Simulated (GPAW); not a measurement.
## LiBr (Fm-3m): ε∞ against the local-field cutoff

The size of the dielectric matrix of LiBr (Fm-3m) is raised step by step, on the same bands.

It takes space group Fm-3m (No. 225, cubic). Conventional cell: a = 5.501 Å, b = 5.501 Å, c = 5.501 Å, α = 90.00°, β = 90.00°, γ = 90.00°. Br on site b is surrounded by 6 Li at 2.75 Å. Around Li on site a lie 6 Br at 2.75 Å.

Method: GPAW 26.7.0, PBE, RPA, k-mesh 11×11×11, Lorentzian half width 0.15 eV.

Launch of the response step: `OMP_NUM_THREADS=1 python df.py`. The series took 2.0 min in all, its band step included, on 1 thread of Arm Neoverse V1 (shared host).

| cutoff (eV) | time of the step (s) | ε∞ |
| --- | --- | --- |
| 40 | 7 | 3.1382 |
| 60 | 8 | 3.1208 |
| 100 | 10 | 3.1157 |
| 150 | 15 | ? |

The number of plane waves grows as cutoff^(3/2); a common extrapolation takes the result as linear in its inverse.

Working, on the rows shown:

| x = cutoff^(−3/2) (eV^−3/2) | y = ε∞ |
| --- | --- |
| 0.00395285 | 3.1382 |
| 0.00215166 | 3.1208 |
| 0.001 | 3.1157 |

Means: x̄ = 0.0023682, ȳ = 3.1249. Σ(x − x̄)(y − ȳ) = 3.455e-05, Σ(x − x̄)² = 4.430e-06. Slope = 3.455e-05 / 4.430e-06 = 7.799; intercept = ȳ − slope · x̄ = 3.1064. The line misses the rows shown by at most 0.0024.

Question: What does the fit predict for the withheld row, and how well does it do?

Answer: At x = 0.00054433 the line gives y = 3.1107. The run gave 3.1147, so the extrapolation is off by 0.004, 17 % of the range in the table. The law describes these rows poorly: it misses even the rows shown by over a tenth of the range.

Refitted with all rows, the slope is 7.004 and the intercept 3.109. The line reaches 3.109 at infinite cutoff, 0.2 % from the last run, while the last two runs differ by 0.03 %. ε∞ moves in steps as shells of reciprocal vectors enter, so the limit is good only to about the larger of these. Excitons are left out; PBE gaps are as a rule too small. The values come from a sum over the points of one k-mesh and carry its error, which grows as the direct gap shrinks. Spin-orbit coupling is left out.
